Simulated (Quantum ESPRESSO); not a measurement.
# BP (F-43m): functionals and potentials for phonons, part 3 of 4

Aim: how far do the phonons of BP (F-43m) hang on the functional and the potentials?

Quantum ESPRESSO 7.5; DFT LDA, scalar-relativistic, plane waves, PseudoDojo norm-conserving pseudopotentials.

So far, mean static dielectric tensor (ions relaxed, fixed cell): step 6 (zone-centre analysis) 9.33.

### Step 9. Self-consistent run for the response, PBE, PseudoDojo NC

Level of this step: DFT PBE, scalar-relativistic, plane waves, PseudoDojo norm-conserving pseudopotentials (Quantum ESPRESSO).

scf.in

```
 &control
    calculation='scf',
    prefix='x',
    outdir='./tmp',
    pseudo_dir='./pseudo',
    tprnfor=.true.,
    tstress=.true.,
 /
 &system
    ibrav=0,
    nat=2,
    ntyp=2,
    ecutwfc=76.0,
    occupations='fixed',
    nbnd=6,
 /
 &electrons
    conv_thr=1.0d-12,
    mixing_beta=0.7,
    electron_maxstep=100,
 /
ATOMIC_SPECIES
 B      10.8100  B.upf
 P      30.9738  P.upf
CELL_PARAMETERS angstrom
    -2.273648564    0.000000000    2.273648564
     0.000000000    2.273648564    2.273648564
    -2.273648564    2.273648564    0.000000000
ATOMIC_POSITIONS crystal
 B      0.000000000   0.000000000   0.000000000
 P      0.250000000   0.250000000   0.250000000
K_POINTS automatic
 12 12 12 0 0 0
```

Launch:

```bash
$ OMP_NUM_THREADS=1 mpirun -n 4 pw.x -nk 4 -in scf.in > scf.out
```

What it wrote:

```text
[banners, grids, parts of the stress and lines that vanish by symmetry left out]
[banner, memory and clock lines left out]
Program PWSCF v.7.5

[...]
kinetic-energy cutoff     =      76.0000  Ry
     charge density cutoff     =     304.0000  Ry
     scf convergence threshold =      1.0E-12
[...]
Exchange-correlation= PBE
                           (   1   4   3   4   0   0   0)
[...]
24 Sym. Ops. (no inversion) found
[...]
number of k points=    72
[...]
c_bands:  1 eigenvalues not converged
[...]
End of self-consistent calculation
[...]
highest occupied, lowest unoccupied level (ev):     9.1567   10.4133
!    total energy              =     -19.79378895 Ry
[...]
convergence has been achieved in  12 iterations
[...]
atom    1 type  1   force =     0.00000000   -0.00000000   -0.00000000
     atom    2 type  2   force =     0.00000000    0.00000000    0.00000000
     Total force =     0.000000     Total SCF correction =     0.000000
[...]
total   stress  (Ry/bohr**3)                   (kbar)     P=       -0.19
[...]
XML data file, charge density, pseudopotentials, collected wavefunctions
```

Elapsed: 6 s, on 4 MPI ranks of Arm Neoverse V1, shared host.

Numbers from this step:

| Item | Value |
| --- | --- |
| pressure | -0.019 GPa |
| gap on the k-mesh | 1.257 eV |

### Step 10. Zone-centre response, PBE, PseudoDojo NC

It starts from a fresh copy of the ground state of step 9.

ph.in

```
phonons
 &inputph
    prefix='x',
    outdir='./tmp',
    fildyn='g.dyn',
    tr2_ph=1.0d-18,
    epsil=.true.,
 /
0.000000000000 0.000000000000 0.000000000000
```

Launch:

```bash
$ OMP_NUM_THREADS=1 mpirun -n 4 ph.x -nk 4 -in ph.in > ph.out
```

What it wrote:

```text
[banners, grids, parts of the stress and lines that vanish by symmetry left out]
[banner, memory and clock lines left out]
Program PHONON v.7.5

[...]
Exchange-correlation= PBE
                           (   1   4   3   4   0   0   0)
[...]
kinetic-energy cut-off    =      76.0000  Ry
     charge density cut-off    =     304.0000  Ry
     convergence threshold     =      1.0E-18
[...]
Exchange-correlation= PBE
                           (   1   4   3   4   0   0   0)
[...]
q = (   0.0000000   0.0000000   0.0000000 )
     25 Sym.Ops. (with q -> -q+G )
     G cutoff =  284.3075  (  14211 G-vectors)     FFT grid: ( 36, 36, 36)
     number of k points=    72
[...]
Mode symmetry, T_d (-43m)  point group:
[...]
Dielectric constant
[...]
End of electric fields calculation
          Dielectric constant in cartesian axis
          (       9.144430885       0.000000000       0.000000000 )
[...]
Ey  (        0.00000       -0.50230        0.00000 )
      Ez  (        0.00000        0.00000       -0.50230 )
           atom    2  P     Mean Z*:        0.49888
      Ex  (        0.49888        0.00000        0.00000 )
      Ey  (        0.00000        0.49888       -0.00000 )
      Ez  (        0.00000       -0.00000        0.49888 )
          Effective charges Sum: Mean:       -0.00342
[...]
Effective charges (d Force / dE) in cartesian axis with asr applied:
           atom    1  B     Mean Z*:       -0.50059
[...]
atom    2  P     Mean Z*:        0.50059
[...]
q = (    0.000000000   0.000000000   0.000000000 )
[...]
freq (    1) =      -0.024194 [THz] =      -0.807033 [cm-1]
     freq (    2) =      -0.024194 [THz] =      -0.807033 [cm-1]
     freq (    3) =      -0.024194 [THz] =      -0.807033 [cm-1]
     freq (    4) =      23.982118 [THz] =     799.957358 [cm-1]
     freq (    5) =      23.982118 [THz] =     799.957358 [cm-1]
     freq (    6) =      23.982118 [THz] =     799.957358 [cm-1]
[...]
Mode symmetry, T_d (-43m)  point group:
     freq (   1-   3) =         -0.8  [cm-1]   --> T_2  G_15 P_4   I+R
     freq (   4-   6) =        800.0  [cm-1]   --> T_2  G_15 P_4   I+R
```

Wall time 72 s (4 MPI ranks); 4.8 min of CPU time.

Read from the output:

| Item | Value |
| --- | --- |
| miss of the charge sum rule | 0.003420 e |
| largest acoustic frequency at the zone centre before the sum rule | -0.81 cm⁻¹ |
| highest optical zone-centre mode (no LO-TO term) | 800.0 cm⁻¹ |
| lowest optical zone-centre mode | 800.0 cm⁻¹ |
| mean high-frequency dielectric constant | 9.144 |
| largest Born charge in size (third of the trace) | 0.5023 e |

Born charge (rows field, columns displacement), before the sum rule (e), principal values of the symmetric part by kind of site:

```csv
atom,atoms with these values,low,middle,high,mean
B1,1,-0.5023,-0.5023,-0.5023,-0.5023
P2,1,0.4989,0.4989,0.4989,0.4989
```

In full for P2:

```
0.4989 0.0000 0.0000
0.0000 0.4989 0.0000
0.0000 0.0000 0.4989
```

The acoustic modes at Γ come out as far as 0.8 cm⁻¹ from zero, where they should vanish, a small numerical error; the Born charges miss their sum rule by 0.0034 e, which is good.

### Step 11. Zone-centre analysis, PBE, PseudoDojo NC

dynmat.in

```
 &input
    fildyn='g.dyn',
    asr='simple',
    fileig='dynmat.eig',
    lperm=.true.,
 /
```

Launch:

```bash
$ dynmat.x -in dynmat.in > dynmat.out
```

What it wrote:

```text
[banners, grids, parts of the stress and lines that vanish by symmetry left out]
[banner, memory and clock lines left out]
Program DYNMAT v.7.5

     Reading Dynamical Matrix from file g.dyn
     ...Force constants read
     ...epsilon and Z* read
     A direction for q was not specified:TO-LO splitting will be absent

     Polarizability (A^3 units)
     multiply by 0.269193 for Clausius-Mossotti correction
        15.235295    0.000000    0.000000
         0.000000   15.235295   -0.000000
[...]
IR activities are in (D/A)^2/amu units

# mode   [cm-1]    [THz]      IR
    1      0.00    0.0000    0.0000
    2      0.00    0.0000    0.0000
    3      0.00    0.0000    0.0000
    4    799.96   23.9821    0.7215
    5    799.96   23.9821    0.7215
    6    799.96   23.9821    0.7215

Electronic dielectric permittivity tensor (relative, adimensional)
[...]
... with zone-center polar mode contributions
[...]
0.000000    9.246722    0.000000
         0.000000    0.000000    9.246722
```

The job ended after 0.45 s (1 thread).

This step gave:

* mean static dielectric constant: 9.247

Unit eigenvectors of the mass-weighted matrix after the sum rule; no LO-TO term. Modes at Γ, with each element's share of the kinetic energy:

```
mode  frequency (cm⁻¹)  symmetry  B %  P %
   1               0.0  acoustic   26   74
   2               0.0  acoustic   26   74
   3               0.0  acoustic   26   74
   4             800.0        T2   74   26
   5             800.0        T2   74   26
   6             800.0        T2   74   26
```

With PBE and PseudoDojo NC the highest optical mode lies at 800 cm⁻¹, -2.6 % from the first level, in a cell 4.1 % larger.

### Step 12. Check by a frozen phonon, PBE, PseudoDojo NC

The atoms are moved along one mode, by 0.015 Å at most in any Cartesian component, and the restoring forces give its frequency without the response code: a check of the response kernel of this functional.

frozen.in

```
 &control
    calculation='scf',
    prefix='x',
    outdir='./tmp',
    pseudo_dir='./pseudo',
    tprnfor=.true.,
 /
 &system
    ibrav=0,
    nat=2,
    ntyp=2,
    ecutwfc=76.0,
    occupations='fixed',
    nbnd=6,
 /
 &electrons
    conv_thr=1.0d-11,
    mixing_beta=0.7,
    electron_maxstep=100,
 /
ATOMIC_SPECIES
 B      10.8100  B.upf
 P      30.9738  P.upf
CELL_PARAMETERS angstrom
    -2.273648564    0.000000000    2.273648564
     0.000000000    2.273648564    2.273648564
    -2.273648564    2.273648564    0.000000000
ATOMIC_POSITIONS crystal
 B     -0.003298663   0.003298663  -0.003298663
 P      0.251151136   0.248848864   0.251151136
K_POINTS automatic
 12 12 12 0 0 0
```

Launch:

```bash
$ OMP_NUM_THREADS=1 mpirun -n 4 pw.x -nk 4 -in frozen.in > frozen.out
```

What it wrote:

```text
[banner, memory and clock lines left out]
Program PWSCF v.7.5

     Message from routine setup:
     using ibrav=0 with symmetry is DISCOURAGED, use correct ibrav instead

     G-vector sticks info

     bravais-lattice index     =            0
     lattice parameter (alat)  =       6.0763  a.u.
     unit-cell volume          =     158.6341 (a.u.)^3
     number of atoms/cell      =            2
     number of atomic types    =            2
     number of electrons       =         8.00
     number of Kohn-Sham states=            6
     kinetic-energy cutoff     =      76.0000  Ry
     charge density cutoff     =     304.0000  Ry
     scf convergence threshold =      1.0E-11
     mixing beta               =       0.7000
     number of iterations used =            8  plain     mixing
     Exchange-correlation= PBE
                           (   1   4   3   4   0   0   0)

     celldm(1)=   6.076272  celldm(2)=   0.000000  celldm(3)=   0.000000
     celldm(4)=   0.000000  celldm(5)=   0.000000  celldm(6)=   0.000000

     crystal axes: (cart. coord. in units of alat)
               a(1) = (  -0.707107   0.000000   0.707107 )
               a(2) = (   0.000000   0.707107   0.707107 )
               a(3) = (  -0.707107   0.707107   0.000000 )

     reciprocal axes: (cart. coord. in units 2 pi/alat)
               b(1) = ( -0.707107 -0.707107  0.707107 )
               b(2) = (  0.707107  0.707107  0.707107 )
               b(3) = ( -0.707107  0.707107 -0.707107 )

     PseudoPot. # 1 for B  read from file:
     ./pseudo/B.upf
     Pseudo is Norm-conserving + core correction, Zval =  3.0
     Using radial grid of 1534 points,  4 beta functions with:
                l(1) =   0
                l(2) =   0
                l(3) =   1
                l(4) =   1

     PseudoPot. # 2 for P  read from file:
     ./pseudo/P.upf
     Pseudo is Norm-conserving + core correction, Zval =  5.0
     Using radial grid of 1298 points,  6 beta functions with:
                l(1) =   0
                l(2) =   0
                l(3) =   1
                l(4) =   1
                l(5) =   2
                l(6) =   2

     atomic species   valence    mass     pseudopotential
     B                 3.00    10.81000     B ( 1.00)
     P                 5.00    30.97380     P ( 1.00)

      4 Sym. Ops. (no inversion) found

   Cartesian axes

     site n.     atom                  positions (alat units)
         1        B      tau(   1) = (   0.0046650  -0.0000000  -0.0000000  )
         2        P      tau(   2) = (  -0.3551813   0.3535534   0.3535534  )

     number of k points=   280

     Number of k-points >= 100: set verbosity='high' to print them.

     Dense  grid:    14211 G-vectors     FFT dimensions: (  36,  36,  36)

     Initial potential from superposition of free atoms

     starting charge       7.9996, renormalised to       8.0000
     Starting wfcs are    8 randomized atomic wfcs

     per-process dynamical memory:    25.1 Mb

     Self-consistent Calculation

     iteration #  1     ecut=    76.00 Ry     beta= 0.70
     Davidson diagonalization with overlap
     ethr =  1.00E-02,  avg # of iterations =  4.3

     total energy              =     -19.76151366 Ry
     estimated scf accuracy    <       0.14273278 Ry

     iteration #  2     ecut=    76.00 Ry     beta= 0.70
     Davidson diagonalization with overlap
     ethr =  1.78E-03,  avg # of iterations =  2.0

     total energy              =     -19.79014031 Ry
     estimated scf accuracy    <       0.01944469 Ry

     iteration #  3     ecut=    76.00 Ry     beta= 0.70
     Davidson diagonalization with overlap
     ethr =  2.43E-04,  avg # of iterations =  2.6

     total energy              =     -19.79326908 Ry
     estimated scf accuracy    <       0.00047301 Ry

     iteration #  4     ecut=    76.00 Ry     beta= 0.70
     Davidson diagonalization with overlap
     c_bands:  1 eigenvalues not converged
     ethr =  5.91E-06,  avg # of iterations =  7.2

     total energy              =     -19.79346670 Ry
     estimated scf accuracy    <       0.00014630 Ry

     iteration #  5     ecut=    76.00 Ry     beta= 0.70
     Davidson diagonalization with overlap
     c_bands:  1 eigenvalues not converged
     ethr =  1.83E-06,  avg # of iterations =  2.8

     total energy              =     -19.79350410 Ry
     estimated scf accuracy    <       0.00000575 Ry

     iteration #  6     ecut=    76.00 Ry     beta= 0.70
     Davidson diagonalization with overlap
     c_bands:  1 eigenvalues not converged
     ethr =  7.19E-08,  avg # of iterations =  1.9

     total energy              =     -19.79350516 Ry
     estimated scf accuracy    <       0.00000014 Ry

     iteration #  7     ecut=    76.00 Ry     beta= 0.70
     Davidson diagonalization with overlap
     ethr =  1.79E-09,  avg # of iterations =  3.6

     total energy              =     -19.79350528 Ry
     estimated scf accuracy    <       0.00000001 Ry

     iteration #  8     ecut=    76.00 Ry     beta= 0.70
     Davidson diagonalization with overlap
     ethr =  1.61E-10,  avg # of iterations =  2.4

     total energy              =     -19.79350528 Ry
     estimated scf accuracy    <          2.0E-11 Ry

     iteration #  9     ecut=    76.00 Ry     beta= 0.70
     Davidson diagonalization with overlap
     ethr =  2.46E-13,  avg # of iterations =  7.0

     total energy              =     -19.79350528 Ry
     estimated scf accuracy    <          8.9E-11 Ry

     iteration # 10     ecut=    76.00 Ry     beta= 0.70
     Davidson diagonalization with overlap
     ethr =  2.46E-13,  avg # of iterations =  3.0

     End of self-consistent calculation

     Number of k-points >= 100: set verbosity='high' to print the bands.

     highest occupied, lowest unoccupied level (ev):     9.3129   10.4092

!    total energy              =     -19.79350528 Ry
     estimated scf accuracy    <          2.7E-12 Ry

     The total energy is the sum of the following terms:
     one-electron contribution =       6.51566328 Ry
     hartree contribution      =       1.26695964 Ry
     xc contribution           =      -6.63636870 Ry
     ewald contribution        =     -20.93975950 Ry

     convergence has been achieved in  10 iterations

     Forces acting on atoms (cartesian axes, Ry/au):

     atom    1 type  1   force =    -0.01483359   -0.00000000    0.00000000
     atom    2 type  2   force =     0.01483359    0.00000000   -0.00000000

     Total force =     0.020978     Total SCF correction =     0.000000

     XML data file, charge density, pseudopotentials, collected wavefunctions
```

Wall time 18 s (4 MPI ranks); 73 s of CPU time.

This step gave:

```
gap on the k-mesh              : 1.096 eV
frequency from the forces      : 799.8 cm⁻¹
frequency from linear response : 800 cm⁻¹
```

The forces give 799.8 cm⁻¹ against 800.0 cm⁻¹ from linear response after the sum rule.

### Step 13. Relaxing the cell and atoms, vdW-DF-cx, GBRV ultrasoft

The potential files change with the level, under the same file names as before; they were made for another functional, which input_dft overrides.

This step: DFT vdW-DF-cx, scalar-relativistic, plane waves, GBRV ultrasoft pseudopotentials (Quantum ESPRESSO 7.5).

relax.in

```
 &control
    calculation='vc-relax',
    prefix='x',
    outdir='./tmp',
    pseudo_dir='./pseudo',
    tprnfor=.true.,
    tstress=.true.,
    forc_conv_thr=2.0d-05,
    etot_conv_thr=1.0d-07,
    nstep=40,
 /
 &system
    ibrav=0,
    nat=2,
    ntyp=2,
    ecutwfc=48,
    ecutrho=288.0,
    input_dft='vdw-df-cx',
    occupations='fixed',
    nbnd=6,
 /
 &electrons
    conv_thr=1.0d-11,
    mixing_beta=0.7,
    electron_maxstep=100,
 /
 &ions
 /
 &cell
    press_conv_thr=0.2,
 /
ATOMIC_SPECIES
 B      10.8100  B.upf
 P      30.9738  P.upf
CELL_PARAMETERS angstrom
    -2.243546484    0.000000000    2.243546484
     0.000000000    2.243546484    2.243546484
    -2.243546484    2.243546484    0.000000000
ATOMIC_POSITIONS crystal
 B      0.000000000   0.000000000   0.000000000
 P      0.250000000   0.250000000   0.250000000
K_POINTS automatic
 10 10 10 0 0 0
```

Launch:

```bash
$ OMP_NUM_THREADS=1 mpirun -n 4 pw.x -nk 4 -in relax.in > relax.out
```

What it wrote:

```text
[banners, grids, parts of the stress and lines that vanish by symmetry left out]
[banner, memory and clock lines left out]
Program PWSCF v.7.5

[...]
Exchange-correlation= VDW-DF-CX
                           (   1   4  27   0   1   0   0)
[...]
kinetic-energy cutoff     =      48.0000  Ry
     charge density cutoff     =     288.0000  Ry
     scf convergence threshold =      1.0E-11
[...]
energy convergence thresh.=      1.0E-07
     force convergence thresh. =      2.0E-05
     press convergence thresh. =      2.0E-01
     Exchange-correlation= VDW-DF-CX
                           (   1   4  27   0   1   0   0)
[...]
24 Sym. Ops. (no inversion) found
[...]
number of k points=    47
[...]
End of self-consistent calculation
[...]
highest occupied, lowest unoccupied level (ev):     9.6468   10.8207
[...]
scf convergence threshold =      1.0E-13
[...]
press convergence thresh. =      2.0E-01
     Exchange-correlation= VDW-DF-CX
                           (   1   4  27   0   1   0   0)
[...]
24 Sym. Ops. (no inversion) found
[...]
number of k points=    47
[...]
c_bands:  1 eigenvalues not converged
     c_bands:  1 eigenvalues not converged
     c_bands:  2 eigenvalues not converged
[...]
End of self-consistent calculation
[...]
highest occupied, lowest unoccupied level (ev):     9.2581   10.4679
!    total energy              =     -21.97414293 Ry
[...]
convergence has been achieved in  12 iterations
[...]
atom    1 type  1   force =    -0.00000000   -0.00000000    0.00000000
     atom    2 type  2   force =     0.00000000    0.00000000   -0.00000000
     Total force =     0.000000     Total SCF correction =     0.000000
[...]
total   stress  (Ry/bohr**3)                   (kbar)     P=       -0.03
[...]
XML data file, charge density, pseudopotentials, collected wavefunctions
```

Wall time 32 s (4 MPI ranks); 2.1 min of CPU time.

The steps of the relaxation:

| step | energy less that of the first step (eV) | largest force (eV/Å) | pressure (GPa) | volume (Å³) |
| --- | --- | --- | --- | --- |
| 1 | 0.0000 | 0.0000 | 4.98 | 22.59 |
| 2 | -0.0097 | 0.0000 | 0.51 | 23.16 |
| 3 | -0.0099 | 0.0000 | 0.02 | 23.23 |
| 4 | -0.0099 | 0.0000 | 0.00 | 23.23 |
| 5 | -0.0100 | 0.0000 | 0.00 | 23.23 |

```csv
"conventional cell, symmetrised",before,after,change
a (Å),4.487,4.530,+0.9 %
b (Å),4.487,4.530,+0.9 %
c (Å),4.487,4.530,+0.9 %
volume (Å³/atom),11.29,11.62,+2.9 %
```

Final coordinates:

```
CELL_PARAMETERS angstrom
-2.26482 0.00000 2.26482
0.00000 2.26482 2.26482
-2.26482 2.26482 0.00000
ATOMIC_POSITIONS crystal
B 0.00000 0.00000 0.00000
P 0.25000 0.25000 0.25000
```

Read from the output:

* volume per atom: 11.62 Å³
* pressure: -0.003000 GPa
* gap on the k-mesh: 1.210 eV

The volume changes by +2.9 % from the cell with which this run began.

### Step 14. Ground state, vdW-DF-cx, GBRV ultrasoft

scf.in: that of step 9 with these lines changed.

```diff
@@ -12,3 +12,5 @@
     ntyp=2,
-    ecutwfc=76.0,
+    ecutwfc=40.0,
+    ecutrho=240.0,
+    input_dft='vdw-df-cx',
     occupations='fixed',
@@ -25,5 +27,5 @@
 CELL_PARAMETERS angstrom
-    -2.273648564    0.000000000    2.273648564
-     0.000000000    2.273648564    2.273648564
-    -2.273648564    2.273648564    0.000000000
+    -2.264818162    0.000000000    2.264818162
+     0.000000000    2.264818162    2.264818162
+    -2.264818162    2.264818162    0.000000000
 ATOMIC_POSITIONS crystal
```

Launch:

```bash
$ OMP_NUM_THREADS=1 mpirun -n 4 pw.x -nk 4 -in scf.in > scf.out
```

What it wrote:

```text
[banners, grids, parts of the stress and lines that vanish by symmetry left out]
[banner, memory and clock lines left out]
Program PWSCF v.7.5

[...]
Exchange-correlation= VDW-DF-CX
                           (   1   4  27   0   1   0   0)
[...]
kinetic-energy cutoff     =      40.0000  Ry
     charge density cutoff     =     240.0000  Ry
     scf convergence threshold =      1.0E-12
[...]
Exchange-correlation= VDW-DF-CX
                           (   1   4  27   0   1   0   0)
[...]
24 Sym. Ops. (no inversion) found
[...]
number of k points=    72
[...]
End of self-consistent calculation
[...]
highest occupied, lowest unoccupied level (ev):     9.2583   10.4629
!    total energy              =     -21.97409727 Ry
[...]
convergence has been achieved in  14 iterations
[...]
atom    1 type  1   force =     0.00000000   -0.00000000   -0.00000000
     atom    2 type  2   force =     0.00000000   -0.00000000    0.00000000
     Total force =     0.000000     Total SCF correction =     0.000000
[...]
total   stress  (Ry/bohr**3)                   (kbar)     P=        0.10
[...]
XML data file, charge density, pseudopotentials, collected wavefunctions
```

Run time: 18 s. Hardware: 4 MPI ranks.

Read from the output:

```yaml
pressure: 0.01 GPa
gap_on_the_k_mesh: 1.205 eV
```

(Part 3 of 4 ends here.)

[Host names and launcher messages were left out of these logs when they were recorded.]

[Logs are printed without paths, hosts, clocks, repeated set-up lines and the standing remarks that a program may print on its own settings, such as how far it seeks lower states.]

[Hosts, paths, dates, database ids (printed as entryN), source tags and the programs' standing remarks are cut or masked in the printed files.]
